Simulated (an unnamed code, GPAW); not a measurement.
# Cost against accuracy in the optics of Te2Au (model structure), part 2 of 2

Settings are changed, step by step, from a base run on Te2Au (model structure). The structure is a model built here, which may or may not match a known phase. The cell is first relaxed with the unnamed code.

GPAW 26.7.0; DFT, RPBE, plane-wave PAW (GPAW data sets), scalar-relativistic, RPA, optical limit.

So far. Step 3 (Ground state): There are states at the Fermi level within the smearing, so the occupations stay smeared and the carriers get a Drude term. Step 6 (Carrier damping, 0.01 eV): The strongest peak stays at 4.26 eV.

**7. Local-field cutoff, 100 eV**

The size of the dielectric matrix is changed.

File df.py:

```python
from gpaw.response.df import DielectricFunction

df = DielectricFunction('full.gpw', frequencies={'type': 'nonlinear', 'domega0': 0.03, 'omega2': 8},
                        ecut=100,
                        eta=0.1,
                        nbands=54,
                        truncation='2D',
                        rate=0.03,
                        txt='df.txt')
for direction in ['z']:
    df.get_polarizability(xc='RPA', direction=direction, filename=f'df_{direction}.csv')
```

The run is started by

```
$ OMP_NUM_THREADS=1 python df.py
```

Numbers of over 12 decimals in the logs are rounded to 6 here.

Output:

```text
Using integrator: PointIntegrator
NonLinearFrequencyDescriptor(from 0.000 to 31.481 eV, 400 points)
Nonperiodic BCs:  [False False  True]
Using integrator: PointIntegrator
NonLinearFrequencyDescriptor(from 0.000 to 31.481 eV, 400 points)
Nonperiodic BCs:  [False False  True]
Using integrator: PointIntegrator

Calculating chi0 body with:
    Ground state adapter containing:
    Number of spins: 1
    Number of kpoints: 576
    Number of irreducible kpoints: 61
    Number of completely occupied states: 9
    Number of partially occupied states: 13

[...]
Integral kind: spectral function wings

Calculating drude chi0 with:
    Number of frequency points:400
    Plasma frequency decay rate: 0.03 eV

    Ground state adapter containing:
    Number of spins: 1
    Number of kpoints: 576
    Number of irreducible kpoints: 61
    Number of completely occupied states: 9
    Number of partially occupied states: 13

Symmetries of q_c:
    Direct symmetries (Uq -> q): 6
    Indirect symmetries (TUq -> q): 6
In total 12 allowed symmetries.

61 groups of equivalent kpoints. 89.409722% reduction.

Integral kind: intraband
Plasma frequency:
[[2.57-0.j 0.  -0.j 0.  -0.j]
 [0.  -0.j 2.57-0.j 0.  +0.j]
 [0.  -0.j 0.  +0.j 0.07+0.j]]
```

The runs together. The Im polarisability per area by photon energy; read off at these points:

```tsv
photon energy (eV)	base run (Å)	local-field cutoff, 100 eV (Å)
0.50	0.0194	0.0194
1.00	0.00489	0.00489
1.50	0.0143	0.0143
2.00	0.00957	0.00957
2.50	0.0185	0.0185
3.00	0.0101	0.0101
3.50	0.0246	0.0246
4.00	0.0205	0.0205
4.50	0.0661	0.0661
5.00	0.101	0.101
5.50	0.148	0.148
6.00	0.125	0.125
6.50	0.105	0.105
7.00	0.154	0.154
7.50	0.228	0.228
8.00	0.199	0.199
8.50	0.192	0.192
9.00	0.231	0.231
9.50	0.251	0.250
10.00	0.233	0.233
10.50	0.295	0.295
11.00	0.358	0.358
11.50	0.392	0.392
12.00	0.292	0.292
12.50	0.288	0.288
13.00	0.331	0.331
13.50	0.368	0.368
14.00	0.425	0.425
14.50	0.429	0.429
15.00	0.491	0.490
15.50	0.651	0.651
16.00	0.733	0.734
16.23	0.759	0.760
16.50	0.697	0.697
17.00	0.544	0.544
```

**8. Broadening, 0.02 eV**

The broadening is typed; it stands in for lifetimes and for the finite mesh, and it sets peak heights.

File df.py:

```python
from gpaw.response.df import DielectricFunction

df = DielectricFunction('full.gpw', frequencies={'type': 'nonlinear', 'domega0': 0.03, 'omega2': 8},
                        ecut=80,
                        eta=0.02,
                        nbands=54,
                        truncation='2D',
                        rate=0.03,
                        txt='df.txt')
for direction in ['x']:
    df.get_polarizability(xc='RPA', direction=direction, filename=f'df_{direction}.csv')
```

The run is started by

```
$ OMP_NUM_THREADS=1 python df.py
```

Output:

```text
Using integrator: PointIntegrator
NonLinearFrequencyDescriptor(from 0.000 to 31.481 eV, 400 points)
Nonperiodic BCs:  [False False  True]
Using integrator: PointIntegrator
NonLinearFrequencyDescriptor(from 0.000 to 31.481 eV, 400 points)
Nonperiodic BCs:  [False False  True]
Using integrator: PointIntegrator

Calculating chi0 body with:
    Ground state adapter containing:
    Number of spins: 1
    Number of kpoints: 576
    Number of irreducible kpoints: 61
    Number of completely occupied states: 9
    Number of partially occupied states: 13

[...]
Integral kind: spectral function wings

Calculating drude chi0 with:
    Number of frequency points:400
    Plasma frequency decay rate: 0.03 eV

    Ground state adapter containing:
    Number of spins: 1
    Number of kpoints: 576
    Number of irreducible kpoints: 61
    Number of completely occupied states: 9
    Number of partially occupied states: 13

Symmetries of q_c:
    Direct symmetries (Uq -> q): 6
    Indirect symmetries (TUq -> q): 6
In total 12 allowed symmetries.

61 groups of equivalent kpoints. 89.409722% reduction.

Integral kind: intraband
Plasma frequency:
[[2.57-0.j 0.  -0.j 0.  -0.j]
 [0.  -0.j 2.57-0.j 0.  +0.j]
 [0.  -0.j 0.  +0.j 0.07+0.j]]
```

The sum runs over mesh points 0.07 Å⁻¹ apart with no interpolation, so peaks are partly noise of the mesh, and the Drude plasma energy, a sum over the Fermi surface, isn't converged.

The absorbance of the free sheet has structure finer than the step of the table below, so its rows give means over 0.5 eV, whole bins alone (the curve runs from 0.305 to 17.2 eV). Peaks (eV: height): base run 0.49: 8.45, 1.01: 9.13, 2.74: 7.38, 4.24: 14.2, 8.64: 6.73; broadening, 0.02 eV 0.49: 12.1, 1.01: 13.3, 4.07: 17.2, 4.29: 19.1, 4.47: 14.6, 4.75: 12.8, 5.61: 11.1.

The runs together. Table of absorbance of the free sheet by photon energy; means over each step:

```tsv
photon energy (eV)	base run (%)	broadening, 0.02 eV (%)
1.0	7.93	8.48
1.5	5.67	5.39
2.0	5.51	5.37
2.5	6.19	6.31
3.0	5.20	4.79
3.5	5.10	4.72
4.0	10.3	10.7
4.5	12.3	12.8
5.0	10.1	10.1
5.5	9.58	10.0
6.0	7.00	6.76
6.5	4.93	4.51
7.0	4.38	4.13
7.5	4.45	4.23
8.0	5.22	5.21
8.5	6.24	6.45
9.0	5.74	5.56
9.5	6.19	6.33
10.0	6.04	6.09
10.5	5.24	5.15
11.0	5.06	4.98
11.5	5.37	5.41
12.0	5.26	5.18
12.5	5.69	5.89
13.0	4.77	4.68
13.5	4.48	4.47
14.0	4.24	4.22
14.5	4.01	3.97
15.0	3.70	3.70
15.5	3.26	3.11
16.0	3.51	3.57
16.5	3.22	3.18
```

**9. What came out**

| Property | Result |
| --- | --- |
| strongest absorbance peak | 4.26 eV |
| peak absorbance | 14.2 % |

In words: In the base run the highest peak of the absorbance, the carriers’ rise at the lowest energies apart, is 14.2 % of normally incident light, at 4.26 eV (E ∥ x, up to 17 eV). The carriers' damping of 0.03 eV is typed, not computed; it shapes the response at the lowest energies. Spin-orbit coupling is left out although heavy atoms are present. The sum runs over mesh points, so small or evenly spaced maxima can still be ripples of the mesh. The curves end at 17 eV, about where the summed bands run out. GPAW gives the polarisability directly, with the Coulomb interaction cut off across the sheet. In this version of GPAW the matrix elements of the optical limit are incomplete, which can lower ε − 1 by up to a tenth where first-row anions or d states rule, and shift it by more in d metals. GPAW's carrier term has the form −ωp²/(ω + i·rate)², which damps like twice the rate and fails at low energy, so the curves leave the lowest energies out.

[Machine, clock and banner lines and Python warnings are left out of the logs.]

[Logs are printed without paths, hosts, clocks, repeated set-up lines and the standing remarks that a program may print on its own settings, such as how far it seeks lower states.]

[Hosts, paths, dates, database ids (printed as entryN), source tags and the programs' standing remarks are cut or masked in the printed files.]
